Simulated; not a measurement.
**Band gap of Te2Mo (layers cut from the bulk crystal) from density functionals to GW**

Which level of theory is worth its cost for the gap of Te2Mo (layers cut from the bulk crystal)?

Program: an electronic-structure code. Level of theory: density functionals, hybrids and G0W0, plane waves, PAW. Results are calculated unless marked as measured.

## 1. Starting point

The cell holds 3 atoms: 2 Te and 1 Mo. Cell: a = 3.444 Å, b = 3.444 Å, c = 30.500 Å, α = 90.0°, β = 90.0°, γ = 120.0°. It derives from Te2Mo. Vacuum lies along c.

The structure was relaxed with PBEsol-D3(BJ). At the settings of the band run the largest force is still 0.09 eV/Å. The runs that relaxed it are not among those shown. Spin-orbit coupling is left out unless a step names it. The Coulomb interaction is cut off across the vacuum.

## 2. PBEsol on the 6×6×1 mesh

The cheap functional maps the bands first; the places of the edges decide which points the dearer methods must see.

This step: DFT, PBEsol, plane waves, PAW; PAW set soft_1.

Input file input.yaml:

```yaml
crystal:
  lattice:
    - [3.4443672281, 0.0, 0.0]
    - [-1.722183614, 2.9829095195, 0.0]
    - [0.0, 0.0, 30.5]
  atoms:
    - { symbol: Te, position: [0.3333333333, 0.6666666667, 0.4404721639] }
    - { symbol: Mo, position: [0.6666666667, 0.3333333333, 0.5] }
    - { symbol: Te, position: [0.3333333333, 0.6666666667, 0.5595278361] }
  periodic: [true, true, false]
kpoints:
  mp_grid: { grid: [6, 6, 1] }
  band_path:
    path:
      - [0, 0, 0]
      - [0.5, 0, 0]
      - [0.3333333333333, 0.3333333333333, 0]
      - [0, 0, 0]
    npoints: 10
hamiltonian:
  xc: pbesol
  pseudopotentials: { kind: paw, paw: { folder: soft_1 }, xc_functional: pbe }
scf:
  occupations: { method: fermi_dirac, width: 0.02 }
  n_extra_bands: 5
output:
  eigenvalues: true
  forces: true
  stress: true
  write_density: true
  write_potential: true
  elf: true
  volumetric_format: npy
```

On the command line:

```sh
$ dft run input.yaml --threads 2 --pin off --max-ram 73728MiB --backend cuda --events-out ev --progress --plain --runs-dir out --devices 1 --max-vram 13GiB
```

Numbers of over 12 decimals in the logs are rounded to 6 here.

Log:

```text
scf.n_extra_bands = 5 over 23 filled bands (N_el = 46.0): the run solves 28 bands
GPUs: using 1 of 1 available (devices: 1).
Engine: dft, x86_64-unknown-linux-gnu
Pseudopotentials: kind: paw
Pseudopotential: Te, paw, valence charge 16, recommended cutoff 420 eV (normal), soft_1/Te.paw
Pseudopotential: Mo, paw, valence charge 14, recommended cutoff 420 eV (normal), soft_1/Mo.paw
Functional definition: PBEsol
  exchange = pbesol_x
  correlation = pbesol_c
device memory: the entry about to start is reckoned to put 3.0 GiB on a device that reports 39.1 GiB free (of which the cap on the GPU budget leaves the run 13.0 GiB)
GPU FFT provider: cuFFT
GPU libraries: cuBLAS 13.8.2, cuFFT 12.4.0, cuSOLVER 12.3.4
Crystal: 3 atoms, lattice volume = 313.364 Å³
Basis set: ecut = 420 eV, 6089 PW (Γ), exchange–correlation on 48×48×432 points (8 copies of the dense FFT grid, shifted against one another)
Bands: 28, of which v1, the nominal top of the filled ones, is band 23 counted from 1 (22 counted from 0)
Symmetry: 12 space group operations
Space group: P-6m2 (ITA 187), of the structure as read, at distance tolerance 6.8e-5 Å
k-points: 7 of 36 (time reversal used)
Non-local potential: Te, projectors of the file, l = 0: 2, l = 1: 2, l = 2: 2, l = 3: 1
Non-local potential: Mo, projectors of the file, l = 0: 3, l = 1: 2, l = 2: 2, l = 3: 1
PAW form: soft (Blöchl's): semilocal exchange-correlation on the pseudo side does not see the compensation charge
PAW frozen core: Te, regenerated for the run's functional, and the local potential with it (the file was generated under x = pbe(κ = 0.804, μ = 0.219515), c = pbe(β = 0.066725))
PAW frozen core: Mo, regenerated for the run's functional, and the local potential with it (the file was generated under x = pbe(κ = 0.804, μ = 0.219515), c = pbe(β = 0.066725))
PAW one-centre angular grid: Te, 590 points (default); XC on 64 Gauss nodes
PAW one-centre angular grid: Mo, 590 points (default); XC on 64 Gauss nodes
Initial density: superposition of atomic densities (neutral atoms: chi_scale 0, normalization atom)
Initial wavefunctions: pseudopotential atomic-orbital guess
GPU buffer pool allocated for 124416 grid points (all kernels)
GPU transforms: local potential and band sums: pruned to the plane-wave sphere, on 24×24×216
Functional: x = pbesol(κ = 0.804, μ = 0.123457), c = pbesol(β = 0.046)
SCF iter   1: F=—  HF=-18702.206898 eV  |F-HF|=—  |Δ(HF+E_count)|=         —  Δρ=2.38e-2  dr2=2.43e0  ethr=3.10e-3  ⟨swp⟩=18.9  Hψ=1651  notcnv=0
preconditioner: auto → Resta (q_TF=auto, 1.982 Å⁻¹)  ε∞=2.3  [insulator: Δε(μ)=1.370 eV  Ē_g=7.879 eV  σ=0.020 eV  W_gap=1.00  n_scr=18 (ndim 8)  ℏωp=8.9 eV  f_vac=0.739  D(μ)=0.00/eV (n_scr^D=0)  ε∞_Penn≈2.3  vacuum switching on, ρ_ref=4.5e-3 e/Å³]
SCF iter   2: F=—  HF=-18701.646568 eV  |F-HF|=—  |Δ(HF+E_count)|=   5.60e-1  Δρ=1.13e-2  dr2=1.44e0  ethr=3.10e-3  ⟨swp⟩=3.9  Hψ=444  notcnv=0  defer=7
SCF iter   3: F=—  HF=-18701.574894 eV  |F-HF|=—  |Δ(HF+E_count)|=   7.17e-2  Δρ=1.06e-2  dr2=8.65e-1  ethr=3.10e-3  ⟨swp⟩=3.4  Hψ=318  notcnv=0  defer=7
SCF iter   4: F=—  HF=-18701.471530 eV  |F-HF|=—  |Δ(HF+E_count)|=   1.03e-1  Δρ=3.48e-3  dr2=4.33e-2  ethr=1.88e-3  ⟨swp⟩=2.6  Hψ=301  notcnv=0  defer=7
SCF iter   5: F=—  HF=-18701.471097 eV  |F-HF|=—  |Δ(HF+E_count)|=   4.33e-4  Δρ=1.33e-3  dr2=6.98e-3  ethr=9.41e-5  ⟨swp⟩=3.6  Hψ=466  notcnv=0  defer=7
SCF iter   6: F=—  HF=-18701.469967 eV  |F-HF|=—  |Δ(HF+E_count)|=   1.13e-3  Δρ=5.55e-4  dr2=1.07e-3  ethr=1.52e-5  ⟨swp⟩=3.0  Hψ=326  notcnv=0  defer=7
SCF iter   7: F=—  HF=-18701.469837 eV  |F-HF|=—  |Δ(HF+E_count)|=   1.30e-4  Δρ=1.66e-4  dr2=1.00e-4  ethr=2.33e-6  ⟨swp⟩=2.4  Hψ=302  notcnv=0  defer=7
SCF iter   8: F=—  HF=-18701.469926 eV  |F-HF|=—  |Δ(HF+E_count)|=   8.96e-5  Δρ=1.35e-5  dr2=5.68e-7  ethr=2.17e-7  ⟨swp⟩=3.1  Hψ=375  notcnv=0  defer=7
SCF iter   9: F=-18701.469926 eV  HF=-18701.469926 eV  |F-HF|=3.70e-9  |Δ(HF+E_count)|=   6.84e-8  Δρ=3.46e-6  dr2=2.60e-8  ethr=2.17e-10  ⟨swp⟩=30.0  Hψ=2469  notcnv=0
SCF 1 converged in 9 iterations: F = -18701.469926 eV  dr2 = 2.60e-8
[...]
device memory: the entry about to start is reckoned to put 2.6 GiB on a device that reports 37.7 GiB free (of which the cap on the GPU budget leaves the run 13.0 GiB)
NSCF: frozen V_eff on 31 k-points, pencils in batches of 32, up to order 124
SCF converged after 9 iterations
Free energy (F): -18701.469926 eV
Harris-Foulkes:  -18701.469926 eV  (|F-HF|=3.70e-9)
Internal energy: -18701.469926 eV  (E = F + TS)
E sigma→0 (E₀):  -18701.469926 eV
Fermi energy:    -4.259738 eV
--- Per-component energies (eV) ---
  E_band       = -1361.408714
  E_kinetic    = 770.946826
  E_local      = -111647.043088  (includes V_loc(G=0)·N_el)
  E_nonlocal   = 289.550342
  E_hartree    = 55303.138500
  E_xc         = -419.216151
  E_vxc        = -424.319749  (∫ρ·V_xc dr)
  E_paw        = -12343.725218  (= ΣΔE_a)
  E_vpaw       = -956.805346  (= ΣTr[D̂ρ^β])
  E_aug_tail   = 0.000223  (compensation charges beyond the density's cutoff)
  E_ewald      = 49343.919717
  E_core_change = 0.958922  (= ΣΔE_core)
  E_smearing   = -0.000000  (= −TS)
  E_closure    = 0.000000  (closes the sum)
  Σ components = -18701.469926   (vs F -18701.469926, Δ=0.00e0)
--- Forces (eV/Å), atoms counted from 1 ---
  atom   1  Te     0.00000000     0.00000000    -0.08874259
  atom   2  Mo    -0.00000000    -0.00000000     0.00000000
  atom   3  Te     0.00000000     0.00000000     0.08874259
  max |Σ_I F_I| component: 1.39e-17 eV/Å
--- 2D stress c σ (N/m, compression-positive) ---
        1.755582      -0.000000       0.000000
       -0.000000       1.755582       0.000000
        0.000000       0.000000       0.000000
  P = ½ c Tr σ = 1.7556 N/m
--- Band table (eV; the first three rows and the last of 7) ---
  k-point 0: bands = [... 19 lower, -6.4574, -5.6457, -5.6457, -5.5904, -1.4520 (-1.4520°), -1.4520 (-1.4520°), -1.1561, -1.1561, ... 1 higher]
  k-point 1: bands = [... 19 lower, -6.1190, -6.1153, -5.7208, -5.6159, -2.8111, -2.5078, -1.9311, -1.2181, ... 1 higher]
  k-point 2: bands = [... 19 lower, -6.8615, -6.4918, -5.9760, -5.3584, -3.4013, -2.9340, -2.1080, -1.0166, ... 1 higher]
  k-point 6: bands = [... 19 lower, -8.0628, -7.8258, -6.7358, -4.8843, -3.5648, -3.1101, -2.1081, -0.4678, ... 1 higher]
  ° read free of the cell's end (the report's vacuum.weakly_bound_levels)
```

Wall time 7.8 s (1 × NVIDIA H100 80GB HBM3 (shared by 6 runs) with 2 threads of AMD EPYC 7R13 (Zen 3), shared host); peak memory 1 GiB; 4.7 s of CPU time.

Reading the cycles: dr2 is the Hartree energy of the density residual (eV), the measure of convergence; HF is the Harris–Foulkes estimate of the energy, which meets the free energy F at convergence.

This step gave:

```
filled bands                    : 23
gap                             : 1.209 eV
valence top at                  : K
conduction bottom at            : k = (0.200, 0.200, 0.000)
least direct gap                : 1.319 eV
cell height                     : 30.50 Å
thickness between outer atoms   : 3.631 Å
ionisation potential (top face) : 4.884 eV
electron affinity (top face)    : 3.675 eV
```

The gap is indirect, with the least direct gap 0.11 eV higher.

## 3. PBEsol+SOC on the 6×6×1 mesh

The many-body steps leave out spin-orbit coupling, so its effect is taken from a two-component run, with twice the bands.

This step: DFT, PBEsol with spin-orbit coupling, plane waves, PAW; PAW set soft_1.

input.yaml, the sections that differ from step 2:

```yaml
kpoints:
  mp_grid: { grid: [6, 6, 1] }
  band_path:
    path:
      - [0.0, 0.0, 0.0]
      - [0.5, 0.0, 0.0]
      - [0.3333333333, 0.3333333333, 0.0]
      - [0.2, 0.2, 0.0]
    npoints: 1
hamiltonian:
  xc: pbesol
  pseudopotentials: { kind: paw_fr, paw: { folder: soft_1 }, xc_functional: pbe }
scf:
  occupations: { method: fermi_dirac, width: 0.02 }
  n_extra_bands: 10
magnetization:
  noncollinear: true
  spin_orbit: true
# crystal, output: as in step 2
```

Log:

```text
[...]
GPUs: using 1 of 1 available (devices: 1).
[...]
non-collinear run that drives no moment, with spin-orbit: no starting moment large enough to seed its density (crystal.atoms[].spin), no starting occupations that ask for one, no magnetisation constraint and no magnetic field, so the semilocal B_xc is pinned to zero
[...]
GPU FFT provider: cuFFT
GPU libraries: cuBLAS 13.8.2, cuFFT 12.4.0, cuSOLVER 12.3.4
Crystal: 3 atoms, lattice volume = 313.364 Å³
Basis set: ecut = 420 eV, 6089 PW (Γ), exchange–correlation on 48×48×432 points (8 copies of the dense FFT grid, shifted against one another)
Bands: 56, of which v1, the nominal top of the filled ones, is band 46 counted from 1 (45 counted from 0)
Symmetry: 12 space group operations + 12 with time reversal
[...]
k-points: 7 of 36 (time reversal used)
[...]
atom   1  Te     0.00000000     0.00000000    -0.10179690
  atom   2  Mo    -0.00000000    -0.00000000     0.00000000
  atom   3  Te    -0.00000000     0.00000000     0.10179690
  max |Σ_I F_I| component: 4.16e-17 eV/Å
--- 2D stress c σ (N/m, compression-positive) ---
        1.810302      -0.000000       0.000000
       -0.000000       1.810302       0.000000
        0.000000       0.000000       0.000000
  P = ½ c Tr σ = 1.8103 N/m
--- Band table (eV; the first three rows and the last of 7) ---
  k-point 0: bands = [... 42 lower, -5.5157, -5.5157, -5.4807, -5.4807, -1.8064 (-1.8064°), -1.8064 (-1.8064°), -1.4895 (-1.4895°), -1.4895 (-1.4895°), ... 6 higher]
  k-point 1: bands = [... 42 lower, -5.7034, -5.7034, -5.5278, -5.5278, -2.8289, -2.8289, -2.5212, -2.5212, ... 6 higher]
  k-point 2: bands = [... 42 lower, -5.9568, -5.9568, -5.3191, -5.3191, -3.3832, -3.3832, -2.9283, -2.9283, ... 6 higher]
  k-point 6: bands = [... 42 lower, -6.7380, -6.7106, -4.9714, -4.7558, -3.5731, -3.5349, -3.1225, -3.0518, ... 6 higher]
  ° read free of the cell's end (the report's vacuum.weakly_bound_levels)
[key lines of the parts left out:]
SCF converged after 9 iterations
Magnetization: |M| = 0.0000 μB,  M = (+0.0000, +0.0000, +0.0000) μB
Free energy (F): -18707.911015 eV
Fermi energy:    -4.207315 eV
```

The job ended after 6.5 s (1 × NVIDIA H100 80GB HBM3 (shared by 6 runs) with 2 threads; peak memory 1.2 GiB; 5.2 s of CPU time).

This step gave:

```
gap                             : 1.092 eV
valence top at                  : K
conduction bottom at            : k = (0.200, 0.200, 0.000)
least direct gap                : 1.183 eV
cell height                     : 30.50 Å
thickness between outer atoms   : 3.631 Å
ionisation potential (top face) : 4.756 eV
electron affinity (top face)    : 3.663 eV
```

The gap stands −0.12 eV against PBEsol.

## 4. HSE06 on the 6×6×1 mesh

HSE06 mixes in a quarter of exact exchange at short range. Exchange couples all pairs of k points, which makes a full band path dear, so levels are read on the mesh and at chosen points.

This step: DFT, HSE06, plane waves, PAW; PAW set soft_1.

input.yaml, the sections that differ from step 3:

```yaml
hamiltonian:
  xc: hse06
  pseudopotentials: { kind: paw, paw: { folder: soft_1 } }
scf:
  occupations: { method: fixed }
  n_extra_bands: 5
output:
  eigenvalues: true
  write_density: true
  write_potential: true
  elf: true
  volumetric_format: npy
# crystal, kpoints: as in step 3
# magnetization: removed
```

Log:

```text
[...]
GPUs: using 1 of 1 available (devices: 1).
[...]
davidson cushion auto → on  (no smearing: the cushion is to keep the highest requested band from converging to the state above it; pin scf.eigensolver.cushion to override)
[...]
GPU FFT provider: cuFFT
GPU libraries: cuBLAS 13.8.2, cuFFT 12.4.0, cuSOLVER 12.3.4
Crystal: 3 atoms, lattice volume = 313.364 Å³
Basis set: ecut = 420 eV, 6089 PW (Γ)
[...]
k-point 0: bands = [... 19 lower, -7.0221, -6.0303, -6.0303, -5.9363, -1.0891, -1.0891, -0.7448, -0.7448, ... 1 higher]
  k-point 1: bands = [... 19 lower, -6.6220, -6.5685, -6.1515, -5.9778, -2.5225, -2.1847, -1.6115, -0.8097, ... 1 higher]
  k-point 2: bands = [... 19 lower, -7.4143, -7.0172, -6.3928, -5.7481, -3.1506, -2.7000, -1.7527, -0.5664, ... 1 higher]
  k-point 6: bands = [... 19 lower, -8.7182, -8.5151, -7.3225, -5.1391, -3.3395, -2.8477, -1.7374, 0.0854, ... 1 higher]
  the weakly bound empty levels are not read free of the cell's end (exact_exchange)
[key lines of the parts left out:]
Free energy (F): -18927.760718 eV
Fermi energy:    -5.139093 eV
```

Wall time 18 s (1 × NVIDIA H100 80GB HBM3 (shared by 6 runs) with 2 threads); peak memory 1.6 GiB; 21 s of CPU time.

Numbers from this step:

```yaml
gap: 1.653 eV
valence_top_at: K
conduction_bottom_at: k = (0.200, 0.200, 0.000)
least_direct_gap: 1.800 eV
ionisation_potential_top_face: 5.139 eV
electron_affinity_top_face: 3.486 eV
```

The gap stands +0.44 eV against PBEsol.

## 5. G0W0@PBEsol, 6×6×1 mesh, 416 empty bands, screening to 70 eV, PAW set soft_1 files

Now the one-shot GW correction: screening in the RPA, then the self-energy of the levels asked for. This step takes PAW set soft_1 files.

This step: G0W0 on PBEsol, plane waves, PAW; PAW set soft_1.

Input file input.yaml:

```yaml
crystal:
  lattice:
    - [3.4443672281, 0.0, 0.0]
    - [-1.722183614, 2.9829095195, 0.0]
    - [0.0, 0.0, 30.5]
  atoms:
    - { symbol: Te, position: [0.3333333333, 0.6666666667, 0.4404721639] }
    - { symbol: Mo, position: [0.6666666667, 0.3333333333, 0.5] }
    - { symbol: Te, position: [0.3333333333, 0.6666666667, 0.5595278361] }
  periodic: [true, true, false]
kpoints:
  mp_grid: { grid: [6, 6, 1] }
hamiltonian:
  xc: pbesol
  pseudopotentials: { kind: paw, paw: { folder: soft_1 }, xc_functional: pbe }
scf:
  occupations: { method: fixed }
  convergence: { dr2_threshold: 1.0e-10 }
gw:
  n_empty_bands: 416
  ecut_chi: 70.0
  qp_bands: [v2, c2]
  qp_kpoints: band_edges
  screening: { model: contour_deformation }
```

Log:

```text
GPUs: using 1 of 1 available (devices: 1).
[...]
GPU FFT provider: cuFFT
GPU libraries: cuBLAS 13.8.2, cuFFT 12.4.0, cuSOLVER 12.3.4
Crystal: 3 atoms, lattice volume = 313.364 Å³
Basis set: ecut = 420 eV, 6089 PW (Γ)
Bands: 28, of which v1, the nominal top of the filled ones, is band 23 counted from 1 (22 counted from 0)
Symmetry: 12 space group operations
[...]
k-points: 7 of 36 (time reversal used)
[...]
1    25     -2.5074   -13.2527    -3.7719   -17.6833  0.7196    -1.8270    -1.8487  root
[...]
6    22     -6.7353   -18.4342     1.9551   -16.3458  0.6885    -6.8696    -6.8686  root
     6    23     -4.8838   -18.1479     0.3640   -17.9328  0.6991    -4.7356    -4.7350  root
     6    24     -3.5644   -15.2623    -3.8522   -19.8208  0.6934    -2.8362    -2.8581  root
     6    25     -3.1097   -12.9089    -3.6953   -17.2428  0.7179    -2.4541    -2.4712  root
[key lines of the parts left out:]
SCF converged after 14 iterations
Free energy (F): -18701.469908 eV
Fermi energy:    -4.883841 eV
```

Elapsed: 17 s, on 1 × NVIDIA H100 80GB HBM3 (shared by 6 runs) with 2 threads; peak memory 1.7 GiB; 21 s of CPU time.

Numbers from this step:

```yaml
bands_summed: 439
plane_waves_in_the_screening_matrix: 431
g0w0_gap_on_the_mesh: 1.682 eV
k_of_the_valence_top: 0.3333, 0.3333, 0
k_of_the_conduction_bottom: 0.1667, 0.1667, 0
starting_gap_on_the_mesh: 1.271 eV
least_direct_g0w0_gap_on_the_computed_points: 1.877 eV
```

The gap on the mesh goes from 1.27 eV to 1.68 eV, a correction of +0.41 eV. Between the two edge states, bare exchange in place of the xc potential would open the gap by 4.18 eV, and correlation takes back 3.77 eV. The start differs from the 1.21 eV found before because this mesh misses an edge.

## 6. Gap and cost by level

Times are wall times on 1 × NVIDIA H100 80GB HBM3 (shared by 6 runs) with 2 threads of AMD EPYC 7R13 (Zen 3), shared host, good to a factor of about two. G0W0 rows are gaps on the mesh, lowered by the amount that the mesh misses the start's edges, a rough step that assumes the same correction there, and left as they are where G0W0 moved an edge. Each GW time includes its own self-consistent start, and the row with a band path holds that path's cost.

```tsv
level	mesh	empty bands, cutoff	gap (eV)	least direct gap (eV)	time
PBEsol	6×6×1	-	1.21	1.32	7.8 s
PBEsol+SOC	6×6×1	-	1.09	1.18	6.5 s
HSE06	6×6×1	-	1.65	1.80	18 s
G0W0@PBEsol	6×6×1	416, 70 eV	1.62	-	17 s
```

## 7. Summary of results

```json
{"PBEsol": "1.21 eV", "PBEsol+SOC": "1.09 eV", "HSE06": "1.65 eV", "G0W0@PBEsol": "1.62 eV (439 bands)", "how G0W0 is read": "gap on the mesh, lowered by the amount that the mesh misses the start's edges, a rough step that assumes the same correction there", "known limits": "not at the basis limit; coarse mesh for a sheet; no spin-orbit coupling"}
```

The lowest rung within 0.25 eV of G0W0@PBEsol is HSE06 (1.65 eV). Of the functionals, HSE06 lies nearest G0W0@PBEsol (+0.03 eV). Spin-orbit coupling changes the PBEsol gap by −0.12 eV; only rows marked SOC hold it. Bands and cutoff are finite, so the gap is not at the basis limit. The miss can reach some tenths of an eV and take either sign; the mesh is an error of its own. The mesh in the plane is coarse for a sheet; gap and any exciton binding can still move on denser ones.

[Paths, hosts, dates, memory and timing lines, banners, echoed tables and standing remarks are left out of the program output.]

[Logs are printed without paths, hosts, clocks, repeated set-up lines and the standing remarks that a program may print on its own settings, such as how far it seeks lower states.]

[Runs of the session that timed out or met a known fault of the program may be left out.]

[Cells called generated may have been cut or substituted from an entry of the Crystallography Open Database or the Materials Project.]

[Hosts, paths, dates, database ids (printed as entryN), source tags and the programs' standing remarks are cut or masked in the printed files.]
